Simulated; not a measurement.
# YbP (Fm-3m): from the cell to its phonons

Wanted: phonon frequencies of YbP (Fm-3m) and what follows from them.

Main program and level: unnamed code; DFT PBEsol+U, scalar-relativistic, plane waves, PAW.

Most raw output is cut from this account.

## Step 1: Set-up

It takes space group Fm-3m (No. 225, cubic). The conventional cell has a = 5.551 Å, b = 5.551 Å, c = 5.551 Å, α = 90.00°, β = 90.00°, γ = 90.00°. Nearest to Yb lie 6 P at 2.78 Å. Nearest to P lie 6 Yb at 2.78 Å. Farther neighbours are not listed.

## Step 2: Relaxation

Harmonic phonons are second derivatives at a point where the forces vanish, and they are wanted at zero stress, so atoms and cell are relaxed first.

File input.yaml:

```yaml
crystal:
  lattice:
    - [0.0, 2.77575, 2.77575]
    - [2.77575, 0.0, 2.77575]
    - [2.77575, 2.77575, 0.0]
  atoms:
    - { symbol: Yb, position: [0.5, 0.5, 0.5] }
    - { symbol: P, position: [0.0, 0.0, 0.0] }
kpoints:
  mp_grid: { grid: [14, 14, 14] }
hamiltonian:
  xc: pbesol
  hubbard: { sites: [{ species: Yb, l: f, u_eff: 6.0 }] }
scf:
  occupations: { method: gaussian, width: 0.1 }
output:
  forces: true
  stress: true
  eigenvalues: true
relax:
  adjacent_minimum: "off"
  f_tol: 0.005
  max_steps: 80
  cell: { stress_tol: 0.05 }
```

Launch:

```bash
dft run input.yaml --threads 8 --pin off --max-ram 14336MiB --backend cpu --events-out ev --progress --plain --runs-dir out
```

Wall time 2.7 s (8 threads of Intel Xeon 6975P-C (Granite Rapids), shared host); peak memory 0.59 GiB.

The steps of the relaxation:

```
step  energy less that of the first step (eV)  largest force component (eV/Å)  pressure (GPa)  volume (Å³)
   1                                   0.0000                          0.0000            1.97        42.77
   2                                  -0.0052                          0.0000           -0.93        44.76
   3                                  -0.0074                          0.0000           -0.04        44.10
  4*                                  -0.0078                          0.0000           -0.03        44.10
```

Relaxation steps marked * repeat the geometry before them on a plane-wave basis chosen anew for their cell, so energy and pressure can jump there.

The run keeps the 48 symmetry operations that it works with, so distortions that break them were not tested.

```
conventional cell, symmetrised  before  after  change
                         a (Å)   5.551  5.608  +1.0 %
                         b (Å)   5.551  5.608  +1.0 %
                         c (Å)   5.551  5.608  +1.0 %
              volume (Å³/atom)   21.39  22.05  +3.1 %
```

Final coordinates:

```xyz
2
Lattice="0.0000 2.8042 2.8042 2.8042 0.0000 2.8042 2.8042 2.8042 0.0000" Properties=species:S:1:pos:R:3 pbc="T T T"
Yb    2.8042    2.8042    2.8042
P     0.0000    0.0000    0.0000
```

Numbers from this step:

| Property | Result |
| --- | --- |
| pressure | -0.03407 GPa |
| volume per atom | 22.05 Å³ |
| gap on the k-mesh | 0 eV |

In this step the volume went from 21.39 to 22.05 Å³/atom.

## Step 3: Relaxing to small forces for the phonons

Phonons need a cell at rest on their own settings, so the relaxation is repeated with tight tolerances on forces and stress, using the mesh and the filling of the phonon run that follows.

input.yaml, the sections that differ from step 2:

```yaml
crystal:
  lattice:
    - [0.0, 2.8041625178, 2.8041625178]
    - [2.8041625178, 0.0, 2.8041625178]
    - [2.8041625178, 2.8041625178, 0.0]
  atoms:
    - { symbol: Yb, position: [0.5, 0.5, 0.5] }
    - { symbol: P, position: [0.0, 0.0, 0.0] }
kpoints:
  mp_grid: { grid: [16, 16, 16] }
scf:
  occupations: { method: methfessel_paxton, width: 0.2 }
relax:
  adjacent_minimum: "off"
  f_tol: 0.001
  max_steps: 60
  cell: { stress_tol: 0.01 }
# hamiltonian, output: as in step 2
```

Elapsed: 3.4 s, on 8 threads; peak memory 0.64 GiB; 22 s of CPU time.

Little changed from the start: no atom moved by 0.005 Å and no cell edge by 0.1 %.

Numbers from this step:

| Quantity | Value |
| --- | --- |
| pressure | -4.83e-4 GPa |
| volume per atom | 22.02 Å³ |

The forces vanish by symmetry and the pressure is 0.000 GPa, within the tolerances set. The cell now holds 22.02 Å³/atom.

## Step 4: Zone-centre response

The zone centre comes first: it holds the modes that light can see, as far as symmetry allows. No field response is asked, since the mesh shows no gap.

input.yaml, the sections that differ from step 3:

```yaml
crystal:
  lattice:
    - [0.0, 2.803001871, 2.803001871]
    - [2.803001871, 0.0, 2.803001871]
    - [2.803001871, 2.803001871, 0.0]
  atoms:
    - { symbol: Yb, position: [0.5, 0.5, 0.5] }
    - { symbol: P, position: [0.0, 0.0, 0.0] }
scf:
  occupations: { method: methfessel_paxton, width: 0.2 }
  convergence: { dr2_threshold: 1.0e-10 }
output:
  eigenvalues: true
phonons:
  method: dfpt
# kpoints, hamiltonian: as in step 3
# relax: removed
```

Elapsed: 18 s, on 8 threads; peak memory 1.3 GiB.

This step gave:

```
sum-rule residual before enforcement                    : 1.18e-4 eV/Å²
point group                                             : m-3m
highest optical mode at the zone centre (no LO-TO term) : 246.7 cm⁻¹
lowest optical zone-centre mode                         : 246.7 cm⁻¹
```

Patterns of degenerate modes are one choice out of their space. The modes at Γ (shares of kinetic energy by element, %):

```
mode  frequency (cm⁻¹)  symmetry  Yb %  P %
   1               0.0  acoustic    85   15
   2               0.0  acoustic    85   15
   3               0.0  acoustic    85   15
   4             246.7       T1u    15   85
   5             246.7       T1u    15   85
   6             246.7       T1u    15   85
```

Displacements in mode 5 (246.7 cm⁻¹), the largest set to 1:
```
Yb1  0.00  0.03 -0.18
P2   0.00 -0.18  1.00
```

Before it was imposed, the acoustic sum rule was missed by 1.2e-4 eV/Å². Small misses are needed for a sound result but don't prove that mesh and cutoff are converged. The lowest optical mode is real, 247 cm⁻¹.

## Step 5: Phonons on a q mesh

Stability and thermal properties need the whole zone. Linear response on a 4×4×4 q mesh gives force constants as far as a supercell of that size would.

input.yaml, as its differences from that of step 4:

```diff
@@ -20 +20,8 @@
   method: dfpt
+  qmesh: [4, 4, 4]
+  temperatures: { t_max: 1000, t_step: 50 }
+  qpath:
+    path:
+      - [[0.0, 0.0, 0.0], [0.5, 0.0, 0.5], [0.625, 0.25, 0.625]]
+      - [[0.375, 0.375, 0.75], [0.0, 0.0, 0.0], [0.5, 0.5, 0.5], [0.5, 0.25, 0.75], [0.5, 0.0, 0.5]]
+    npoints: 10
```

Elapsed: 5.6 min, on 8 threads; peak memory 11 GiB; 31 min of CPU time.

This step gave:

| Quantity | Value |
| --- | --- |
| lowest frequency on the path | 0 cm⁻¹ |
| highest frequency on the path or at a solved wavevector | 246.7 cm⁻¹ |
| mean frequency | 150 cm⁻¹ |
| Debye temperature (second moment) | 308 K |
| logarithmic mean frequency | 130.9 cm⁻¹ |
| lowest mode on the q mesh (acoustic modes at Γ apart) | 40.91 cm⁻¹ |
| zero-point energy per atom | 27.9 meV |
| heat capacity at 300 K | 23.69 J/(mol atoms K) |
| vibrational entropy at 300 K | 37.19 J/(mol atoms K) |
| edges of the widest gap between branches, on path and mesh | 116.3, 167.6 cm⁻¹ |

Frequencies (cm⁻¹) solved at each irreducible wavevector; negative means imaginary. Frequencies by wavevector, by row:

```
q in reciprocal lattice units  star  mode 1  mode 2  mode 3  mode 4  mode 5  mode 6
                        0 0 0     1       0       0       0   246.7   246.7   246.7
                     0 0 0.25     8    65.2    65.2    80.1   221.5   221.5   222.5
                     0 0 -0.5     4   100.2   100.2   116.3     189   200.3   200.3
                  0 0.25 0.25     6    40.9    40.9   107.8   197.1   241.6   241.6
                  0 0.25 -0.5    24    78.7    84.5    99.5   209.7   222.1   226.8
                 0 0.25 -0.25    12    61.3   100.3   111.6   189.1   193.4   234.8
                  0 -0.5 -0.5     3    61.5    61.5    95.4   239.6   239.6   245.2
              0.25 -0.5 -0.25     6    75.7    75.7     102   167.6   235.4   235.4
```

Interpolated from a 4×4×4 q mesh. The phonon branches at the labelled points (cm⁻¹):

```
    point  branch 1  branch 2  branch 3  branch 4  branch 5  branch 6
        Γ         0         0         0       247       247       247
  halfway        41        41       108       197       242       242
        X        62        62        95       240       240       245
  halfway        66        69        93       229       234       244
        U        78        86        87       207       218       241
jump to K        78        86        87       207       218       241
  halfway        43        88       101       198       207       238
        Γ         0         0         0       247       247       247
  halfway        65        65        80       222       222       222
        L       100       100       116       189       200       200
  halfway        86        90       108       186       218       222
        W        76        76       102       168       235       235
  halfway        65        78        90       210       237       243
        X        62        62        95       240       240       245
```

The phonon density of states has structure finer than the step of the table below, so its rows give means over 10 cm⁻¹, whole bins alone (the curve runs from 1 to 247 cm⁻¹). Peaks (cm⁻¹: height): 99.0: 0.0639, 109.0: 0.0798, 199.0: 0.0666, 235.0: 0.110.

Tetrahedra on a 20×20×20 mesh, mean over bins of 2 cm-1. Interpolated from a 4×4×4 q mesh. The phonon density of states by wavenumber; means over each step:

```
wavenumber (cm⁻¹)  phonon density of states (1/cm⁻¹/cell)
               10                                 0.00100
               20                                 0.00293
               30                                 0.00503
               40                                 0.00784
               50                                  0.0122
               60                                  0.0268
               70                                  0.0427
               80                                  0.0494
               90                                  0.0552
              100                                  0.0526
              110                                  0.0439
              120                                  5.3e-4
              130                                       0
              140                                       0
              150                                       0
              160                                       0
              170                                 0.00159
              180                                 0.00796
              190                                  0.0275
              200                                  0.0519
              210                                  0.0411
              220                                  0.0431
              230                                  0.0651
              240                                  0.0606
```

The partial phonon density of states has structure finer than the step of the table below, so its rows give means over 10 cm⁻¹, whole bins alone (the curve runs from -10 to 264 cm⁻¹). Peaks (cm⁻¹: height): P 198.6: 0.0557, 214.1: 0.0435, 236.5: 0.0774; Yb 96.9: 0.0563, 108.9: 0.0587, 236.5: 0.0123.

Phonopy on the run's constants, 17x17x17 mesh, Gaussian sigma 2.0 cm-1. Interpolated from a 4×4×4 q mesh. Table of partial phonon density of states by wavenumber; means over each step; values in 1/cm⁻¹/cell:

```
wavenumber (cm⁻¹)        P       Yb
                0   2.7e-5   1.6e-4
               10   1.6e-4   8.7e-4
               20   5.0e-4  0.00266
               30   7.5e-4  0.00404
               40  0.00124  0.00673
               50  0.00185   0.0106
               60  0.00381   0.0232
               70  0.00559   0.0365
               80  0.00548   0.0428
               90  0.00455   0.0510
              100  0.00261   0.0505
              110  0.00110   0.0416
              120   2.3e-5  0.00167
              130        0        0
              140        0        0
              150        0        0
              160   1.3e-5        0
              170  0.00203   2.2e-5
              180  0.00824   1.9e-4
              190   0.0272   8.3e-4
              200   0.0488  0.00209
              210   0.0378  0.00317
              220   0.0383  0.00452
              230   0.0557  0.00822
              240   0.0519  0.00828
              250  0.00243   3.9e-4
```

Second derivatives of the energy by pair, one row for each kind of neighbour of each atom listed. Each entry sums the pair over the periodic images of the supercell that the q mesh stands for, and in a polar crystal it holds the long-range dipole part too. Force constants by pair, by row:

```
atom  neighbour  distance (Å)  third of the trace (eV/Å²)  along the pair's line (eV/Å²)
 Yb1     itself             0                       7.282                              –
 Yb1          P         2.803                     -0.9229                         -2.474
 Yb1         Yb         3.964                     -0.1031                        -0.3923
 Yb1          P         4.855                     -0.0081                         0.0155
 Yb1         Yb         5.606                      0.0122                         0.0579
 Yb1          P         6.268                     -0.0186                        -0.0512
 Yb1         Yb         6.866                     -0.0087                        -0.0255
  P2     itself             0                       4.944                              –
  P2         Yb         2.803                     -0.9229                         -2.474
  P2          P         3.964                      0.0117                        -0.0288
  P2         Yb         4.855                     -0.0081                         0.0155
  P2          P         5.606                      0.1185                         0.3682
  P2         Yb         6.268                     -0.0186                        -0.0512
  P2          P         6.866                     -0.0154                        -0.0493
```

Harmonic thermodynamic functions per atom, from the density of states. Interpolated from a 4×4×4 q mesh. Thermodynamic functions, by row:

```
T (K)  F_vib (meV/atom)  S (J/mol-atom/K)  C_V (J/mol-atom/K)
    0              27.9                 0                   0
   50             27.05              5.07                8.91
  100             22.08                14                16.9
  200             -0.11             27.84               22.29
  300            -34.08             37.19               23.69
  400            -76.37             44.09               24.23
  500              -125             49.53               24.48
  600            -178.7             54.01               24.62
  700            -236.7             57.81                24.7
  800            -298.4             61.11               24.76
  900            -363.2             64.03                24.8
 1000              -431             66.64               24.82
```

Harmonic mean-square displacement, third of the trace. Interpolated from a 4×4×4 q mesh. Mean square displacements, by row:

```
T (K)  Yb1 U_eq (Å²)  P2 U_eq (Å²)
    0        0.00123       0.00309
  100        0.00332       0.00515
  300        0.00935       0.01243
  600        0.01859       0.02422
```

Symmetry leaves 8 wavevectors to solve. The lowest mode among them, the acoustic zeros apart, lies at q = (0, 0.25, 0.25) and is real, 40.9 cm⁻¹.

## Step 6: Summary of results

- space group after relaxation (within 0.01 Å): Fm-3m
- volume per atom: 22.0 Å³
- electronic character: no gap on this mesh
- highest optical mode at the zone centre (no LO-TO term): 247 cm⁻¹
- lowest optical zone-centre mode: 247 cm⁻¹
- lowest mode on the q mesh (acoustic modes at Γ apart): 40.9 cm⁻¹
- highest frequency on the path or at a solved wavevector: 247 cm⁻¹
- zero-point energy per atom: 27.9 meV
- heat capacity at 300 K: 23.7 J/(mol atoms K)
- vibrational entropy at 300 K: 37.2 J/(mol atoms K)
- Debye temperature (second moment): 308 K
- imaginary modes on the 4×4×4 q mesh: none

What this shows: The structure is a minimum as far as tested: no mode is imaginary at the 8 irreducible wavevectors of the 4×4×4 mesh, and the softest away from the acoustic zeros lies at 41 cm⁻¹. The optical modes at Γ form one degenerate level at 247 cm⁻¹. The highest mode in this list at Γ, 246.7 cm⁻¹, is mostly motion of P (85 % of the kinetic energy). On the path and the mesh, the widest gap between branches runs from 116 to 168 cm⁻¹. With no gap, or one that is small against the smearing, the frequencies hang on the k mesh and the smearing, most of all near Kohn anomalies. The phonon runs are without spin polarisation, although the cell has an odd electron count. Spin-orbit coupling is left out, which can matter for the heavy elements here. A phonon run warned that its eigensolver left some bands unconverged in a pass. These are harmonic frequencies at zero temperature: anharmonic shifts, linewidths and thermal expansion are left out.

[Logs are printed without paths, hosts, clocks, repeated set-up lines and the standing remarks that a program may print on its own settings, such as how far it seeks lower states.]

[Hosts, paths, dates, database ids (printed as entryN), source tags and the programs' standing remarks are cut or masked in the printed files.]
